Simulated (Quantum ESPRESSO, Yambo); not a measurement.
# SiO2 (Quartz): the gap under hydrostatic strain, part 2 of 2

Aim: the gap of SiO2 (Quartz) under hydrostatic strain, by LDA and G0W0.

Quantum ESPRESSO 7.5 and Yambo 5.3.0; LDA and many-body steps on it, plane waves. Known limits of the many-body steps: not at the basis limit; coarse k mesh.

So far. Step 6 (G0W0, strain -1 %): The gap on the mesh goes from 6.01 eV to 9.08 eV, a correction of +3.08 eV.

**7. G0W0, strain +1 %**

Level of this step: G0W0 on LDA, plane waves, norm-conserving pseudopotentials (Yambo).

The cell differs from the one that the last finished run ended in (a 4.867 → 4.965 Å, b 4.867 → 4.965 Å, c 5.355 → 5.463 Å).

Input file gw3.in:

```
HF_and_locXC
gw0
dyson
ppa
em1d
rim_cut
RandQpts= 1000000
RandGvec= 1 RL
EXXRLvcs= 72 Ry
VXCRLvcs= 288 Ry
Chimod= "HARTREE"
% BndsRnXp
 1 | 281 |
%
NGsBlkXp= 599 RL
% LongDrXp
 1 | 1 | 1 |
%
% GbndRnge
 1 | 281 |
%
DysSolver= "n"
ExtendOut
PPAPntXp= 27.21138 eV
% QPkrange
 5 | 5 | 23 | 26 |
 1 | 1 | 23 | 26 |
%
```

Command:

```console
$ OMP_NUM_THREADS=2 mpirun -n 2 yambo -F gw3.in -J gw3 -C gw3 > gw3.log
```

What it wrote:

```text
 Yambo, version 5.3.0

 [02] CORE Variables Setup
 =========================

  [... cell, symmetries and grids as in the set-up ...]

  [02.05] Energies & Occupations
  ==============================

  [X] === General ===
  [X] Electronic Temperature                        :  0.000000  0.000000 [eV K]
  [X] Bosonic    Temperature                        :  0.000000  0.000000 [eV K]
  [X] Finite Temperature mode                       : no
  [X] El. density                                   :  0.41156E+24 [cm-3]
[...]
Sx RL components                                 :   8115

   QP @ state[ 1 ] K range                          :  1  1
   QP @ state[ 1 ] b range                          :  23  26
   QP @ state[ 2 ] K range                          :   5   5
   QP @ state[ 2 ] b range                          :  23  26
   GF energies kind                                 : Slater exchange(X)+Perdew & Wang(C)
   GF WF`s kind                                     : Slater exchange(X)+Perdew & Wang(C)
   Xs energies kind                                 : Slater exchange(X)+Perdew & Wang(C)
   Xs WF`s kind                                     : Slater exchange(X)+Perdew & Wang(C)

 [11] Game Over & Game summary
```

Numbers from this step:

```yaml
g0w0_gap_on_the_points_computed: 8.606 eV
starting_gap_on_the_mesh: 5.587 eV
k_of_the_valence_top: 0.3333, 0.3333, 0
k_of_the_conduction_bottom: 0, 0, 0
least_direct_g0w0_gap_on_the_computed_points: 8.961 eV
```

The gap on the mesh goes from 5.59 eV to 8.61 eV, a correction of +3.02 eV.

Again on this cell's own states.

**8. G0W0, strain -2 %**

The cell differs from the one that the last finished run ended in (a 4.965 → 4.817 Å, b 4.965 → 4.817 Å, c 5.463 → 5.301 Å).

gw4.in is the same as gw3.in of step 7.

Command:

```console
$ OMP_NUM_THREADS=2 mpirun -n 2 yambo -F gw4.in -J gw4 -C gw4 > gw4.log
```

What it wrote:

```text
 Yambo, version 5.3.0

 [02] CORE Variables Setup
 =========================

  [... cell, symmetries and grids as in the set-up ...]

  [02.05] Energies & Occupations
  ==============================

  [X] === General ===
  [X] Electronic Temperature                        :  0.000000  0.000000 [eV K]
  [X] Bosonic    Temperature                        :  0.000000  0.000000 [eV K]
  [X] Finite Temperature mode                       : no
  [X] El. density                                   :  0.45053E+24 [cm-3]
[...]
Sx RL components                                 :   7479

   QP @ state[ 1 ] K range                          :  1  1
   QP @ state[ 1 ] b range                          :  23  26
   QP @ state[ 2 ] K range                          :   5   5
   QP @ state[ 2 ] b range                          :  23  26
   GF energies kind                                 : Slater exchange(X)+Perdew & Wang(C)
   GF WF`s kind                                     : Slater exchange(X)+Perdew & Wang(C)
   Xs energies kind                                 : Slater exchange(X)+Perdew & Wang(C)
   Xs WF`s kind                                     : Slater exchange(X)+Perdew & Wang(C)

 [11] Game Over & Game summary
```

Numbers from this step:

```yaml
g0w0_gap_on_the_points_computed: 9.306 eV
starting_gap_on_the_mesh: 6.199 eV
k_of_the_valence_top: 0.3333, 0.3333, 0
k_of_the_conduction_bottom: 0, 0, 0
least_direct_g0w0_gap_on_the_computed_points: 9.713 eV
```

The gap on the mesh goes from 6.20 eV to 9.31 eV, a correction of +3.11 eV.

Again on this cell's own states.

**9. G0W0, strain +2 %**

The cell differs from the one that the last finished run ended in (a 4.817 → 5.014 Å, b 4.817 → 5.014 Å, c 5.301 → 5.517 Å).

gw5.in is the same as gw4.in of step 8.

Command:

```console
$ OMP_NUM_THREADS=2 mpirun -n 2 yambo -F gw5.in -J gw5 -C gw5 > gw5.log
```

What it wrote:

```text
 Yambo, version 5.3.0

 [02] CORE Variables Setup
 =========================

  [... cell, symmetries and grids as in the set-up ...]

  [02.05] Energies & Occupations
  ==============================

  [X] === General ===
  [X] Electronic Temperature                        :  0.000000  0.000000 [eV K]
  [X] Bosonic    Temperature                        :  0.000000  0.000000 [eV K]
  [X] Finite Temperature mode                       : no
  [X] El. density                                   :  0.39957E+24 [cm-3]
[...]
Sx RL components                                 :   8315

   QP @ state[ 1 ] K range                          :  1  1
   QP @ state[ 1 ] b range                          :  23  26
   QP @ state[ 2 ] K range                          :   5   5
   QP @ state[ 2 ] b range                          :  23  26
   GF energies kind                                 : Slater exchange(X)+Perdew & Wang(C)
   GF WF`s kind                                     : Slater exchange(X)+Perdew & Wang(C)
   Xs energies kind                                 : Slater exchange(X)+Perdew & Wang(C)
   Xs WF`s kind                                     : Slater exchange(X)+Perdew & Wang(C)

 [11] Game Over & Game summary
```

Numbers from this step:

```yaml
g0w0_gap_on_the_points_computed: 8.349 eV
starting_gap_on_the_mesh: 5.361 eV
k_of_the_valence_top: 0.3333, 0.3333, 0
k_of_the_conduction_bottom: 0, 0, 0
least_direct_g0w0_gap_on_the_computed_points: 8.689 eV
```

The gap on the mesh goes from 5.36 eV to 8.35 eV, a correction of +2.99 eV.

Again on this cell's own states.

**10. The series**

One mesh (3×3×2), Godby-Needs plasmon pole, 281 bands in every cell; hydrostatic strain per length. Fractional positions are the same in all cells, though this structure has free coordinates, so these are clamped-ion slopes.

```
strain (%)  LDA gap (eV)  G0W0 gap (eV)  least direct G0W0 gap (eV)                  G0W0 edges
        -2         6.199          9.306                       9.713  (0.333, 0.333, 0.000) to Γ
        -1         6.005          9.080                       9.469  (0.333, 0.333, 0.000) to Γ
        +0         5.801          8.849                       9.221  (0.333, 0.333, 0.000) to Γ
        +1         5.587          8.606                       8.961  (0.333, 0.333, 0.000) to Γ
        +2         5.361          8.349                       8.689  (0.333, 0.333, 0.000) to Γ
```

**11. Summary of results**

```
slope under compression      : −199 (LDA) and −228 (G0W0) meV per %
slope under tension          : −220 (LDA) and −250 (G0W0) meV per %
ions                         : clamped: fractional positions held
GW settings, unstrained cell : 3×3×2 mesh, 281 bands
known limits                 : not at the basis limit; coarse k mesh
```

**Reading.** On the side of compression the slopes of gap against strain are −199 (LDA) and −228 (G0W0) meV per %. On the side of tension the slopes of gap against strain are −220 (LDA) and −250 (G0W0) meV per %. One line through all points gives volume deformation potentials of -6.98 eV (LDA) and -7.96 eV (G0W0). Gaps are read on the mesh, so a valley between its points is missed. Bands and cutoff are finite, so the gap is not at the basis limit. The miss can reach some tenths of an eV and take either sign; the mesh is an error of its own. In the G0W0 run levels were corrected at 2 k points alone, so a gap called «on the mesh» is the least over those, and an edge elsewhere would be missed. The 3×3×2 mesh is coarse for this cell, which bears on the long-range parts of exchange and screening.

[Paths, hosts, dates, memory and timing lines, banners, echoed tables and standing remarks are left out of the program output.]

[Logs are printed without paths, hosts, clocks, repeated set-up lines and the standing remarks that a program may print on its own settings, such as how far it seeks lower states.]

[Runs of the session that timed out or met a known fault of the program may be left out.]

[Hosts, paths, dates, database ids (printed as entryN), source tags and the programs' standing remarks are cut or masked in the printed files.]
